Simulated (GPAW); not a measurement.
# How little is enough? Convergence of the optics of ZnO (zincite)

Aim: the local-field cutoff that the static response and the spectrum of ZnO (zincite) need.

Method: DFT, PBE, plane-wave PAW (GPAW data sets), scalar-relativistic, RPA, optical limit, in GPAW 26.7.0.

## Step 1: Starting point

The structure is hexagonal, space group P6_3mc (No. 186). The conventional cell has a = 3.249 Å, b = 3.249 Å, c = 5.206 Å, α = 90.00°, β = 90.00°, γ = 120.00°. Nearest to Zn lie 4 O at 1.97 to 1.98 Å. Nearest to O lie 4 Zn at 1.97 to 1.98 Å. Farther neighbours and most contacts between anions are not listed.

Coordinates:

```xyz
4
Lattice="3.2493 0.0000 0.0000 -1.6247 2.8140 0.0000 0.0000 0.0000 5.2057" Properties=species:S:1:pos:R:3 pbc="T T T"
Zn    1.6247    0.9380    0.0000
Zn    0.0000    1.8760    2.6029
O     0.0000    1.8760    4.5759
O     1.6247    0.9380    1.9730
```

## Step 2: Spectrum

Transitions between filled and empty bands, summed over the zone, give the optical response, so mesh, band count and broadening shape it.

The size of the dielectric matrix is changed.

The input, df.py:

```python
from gpaw.response.df import DielectricFunction

df = DielectricFunction('full.gpw', frequencies={'type': 'nonlinear', 'domega0': 0.03, 'omega2': 8},
                        ecut=15,
                        eta=0.12,
                        nbands=46,
                        txt='df.txt')
for direction in ['x']:
    df.get_dielectric_function(xc='RPA', direction=direction, filename=f'df_{direction}.csv')
```

Launch:

```console
> OMP_NUM_THREADS=1 python df.py
```

Numbers of over 12 decimals in the logs are rounded to 6 here.

The program printed:

```text
Using integrator: PointIntegrator
NonLinearFrequencyDescriptor(from 0.000 to 57.067 eV, 482 points)
Nonperiodic BCs:  [False False False]
Using integrator: PointIntegrator
NonLinearFrequencyDescriptor(from 0.000 to 57.067 eV, 482 points)
Nonperiodic BCs:  [False False False]

Calculating chi0 body with:
    Ground state adapter containing:
    Number of spins: 1
    Number of kpoints: 1008
    Number of irreducible kpoints: 112
    Number of completely occupied states: 18
    Number of partially occupied states: 18

    Linear response parametrization:
    q_c: [0.0, 0.0, 0.0]
[...]
Calculating chi0 optical extensions with:
    Ground state adapter containing:
    Number of spins: 1
    Number of kpoints: 1008
    Number of irreducible kpoints: 112
    Number of completely occupied states: 18
    Number of partially occupied states: 18

    Linear response parametrization:
    Number of frequency points: 482
    Planewave cutoff: 15.0
    Number of bands: 46
    Number of planewaves: 3
    Broadening (eta): 0.12
Integrating chi0 head and wings.

Symmetries of q_c:
    Direct symmetries (Uq -> q): 6
    Indirect symmetries (TUq -> q): 6
In total 12 allowed symmetries.

112 groups of equivalent kpoints. 88.888889% reduction.

Integral kind: spectral function wings
```

Run time: 49 s. Hardware: 1 thread of Arm Neoverse N1, shared host; peak memory 0.24 GiB.

The Im ε, E ∥ x has structure finer than the step of the table below, so its rows give means over 0.5 eV, whole bins alone (the curve runs from 0 to 14.0 eV). Peaks (eV: height): 0.78: 1.98, 1.38: 2.43, 1.80: 2.46, 2.66: 2.25, 7.21: 2.92, 10.31: 4.81, 11.94: 3.80.

Values under the direct gap are tails of Lorentzian lines. Im ε, E ∥ x against photon energy; means over each step:

```
photon energy (eV)  Im ε, E ∥ x
               0.5        0.540
               1.0         1.12
               1.5         1.81
               2.0         1.53
               2.5         1.95
               3.0         1.14
               3.5         1.80
               4.0         1.32
               4.5         1.64
               5.0         1.73
               5.5         1.62
               6.0         2.58
               6.5         2.47
               7.0         2.81
               7.5         2.38
               8.0         2.28
               8.5         2.18
               9.0         2.54
               9.5         3.20
              10.0         4.24
              10.5         4.43
              11.0         4.17
              11.5         3.39
              12.0         3.68
              12.5         3.56
              13.0         3.39
              13.5         3.29
```

## Step 3: Local-field cutoff

This series holds local fields. The dielectric matrix grows with this cutoff, and its cost grows faster.

Changes to df.py since step 2:

```diff
@@ -3,3 +3,3 @@
 df = DielectricFunction('full.gpw', frequencies={'type': 'nonlinear', 'domega0': 0.03, 'omega2': 8},
-                        ecut=15,
+                        ecut=25,
                         eta=0.12,
```

The other runs of the series differ from it in this setting alone.

```
local-field cutoff  electronic dielectric constant ε∞ along x  against the last (%)  main peak (eV)  curve against the last (%)  time  memory (GiB)
             15 eV                                      5.502                 +4.60           10.31                        10.8  49 s          0.24
             25 eV                                      5.379                 +2.26           10.33                         3.2  50 s          0.25
             35 eV                                      5.379                 +2.26           10.33                         3.2  50 s          0.25
             90 eV                                      5.297                 +0.71           10.34                         1.0  56 s          0.45
            110 eV                                      5.289                 +0.55           10.34                         0.7  62 s          0.63
            140 eV                                       5.26                 +0.00           10.34                         0.0  70 s          0.98
```

The curve's departure is the area between Im ε of a run and of the last, over the area under the last, as far as both reach. Times are for 1 thread of Arm Neoverse N1, shared host.

The Im ε has structure finer than the step of the table below, so its rows give means over 0.5 eV, whole bins alone (the curve runs from 0 to 14.0 eV). Peaks (eV: height): 15 eV 0.78: 1.98, 1.38: 2.43, 1.80: 2.46, 2.66: 2.25, 7.21: 2.92, 10.31: 4.81, 11.94: 3.80; 90 eV 0.78: 1.96, 1.38: 2.39, 1.80: 2.42, 2.66: 2.23, 7.21: 2.81, 10.31: 4.16, 11.94: 3.30; 140 eV 0.78: 1.95, 1.38: 2.35, 1.80: 2.38, 2.66: 2.19, 3.47: 1.90, 7.21: 2.81, 10.38: 4.14.

The runs together. The Im ε by photon energy; means over each step:

```
photon energy (eV)  15 eV  90 eV  140 eV
               0.5  0.540  0.534   0.530
               1.0   1.12   1.11    1.10
               1.5   1.81   1.78    1.75
               2.0   1.53   1.50    1.48
               2.5   1.95   1.91    1.88
               3.0   1.14   1.12    1.10
               3.5   1.80   1.77    1.74
               4.0   1.32   1.29    1.27
               4.5   1.64   1.60    1.57
               5.0   1.73   1.68    1.65
               5.5   1.62   1.55    1.52
               6.0   2.58   2.47    2.42
               6.5   2.47   2.36    2.34
               7.0   2.81   2.68    2.66
               7.5   2.38   2.26    2.27
               8.0   2.28   2.13    2.13
               8.5   2.18   1.94    1.95
               9.0   2.54   2.20    2.19
               9.5   3.20   2.69    2.66
              10.0   4.24   3.57    3.54
              10.5   4.43   3.90    3.91
              11.0   4.17   3.72    3.76
              11.5   3.39   3.00    3.02
              12.0   3.68   3.18    3.19
              12.5   3.56   2.96    2.96
              13.0   3.39   2.89    2.88
              13.5   3.29   2.83    2.82
```

From 90 eV on, the result stays within 1 % of the last run, at 80 % of its time. The whole curve is within 5 % from 25 eV on.

## Step 4: Results

```
local-field cutoff : 90 eV (5.297, 56 s)
```

What this shows: Settings that hold the static response within 1 %: local-field cutoff: 90 eV. The cheapest run is off by 4.6 %. For the whole curve within 5 %: local-field cutoff: 25 eV. The other settings weren't varied here. Convergence concerns the numerics only. Excitons and phonon-assisted transitions are missing; PBE gaps are as a rule too small, which pulls the onset down and ε∞ up. The sum runs over mesh points, so small or evenly spaced maxima can still be ripples of the mesh. The local-field cutoff is low, so local fields may not be converged. In this version of GPAW the matrix elements of the optical limit are incomplete, which can lower ε − 1 by up to a tenth where first-row anions or d states rule, and shift it by more in d metals.

[Machine, clock and banner lines and Python warnings are left out of the logs.]

[Logs are printed without paths, hosts, clocks, repeated set-up lines and the standing remarks that a program may print on its own settings, such as how far it seeks lower states.]

[Hosts, paths, dates, database ids (printed as entryN), source tags and the programs' standing remarks are cut or masked in the printed files.]
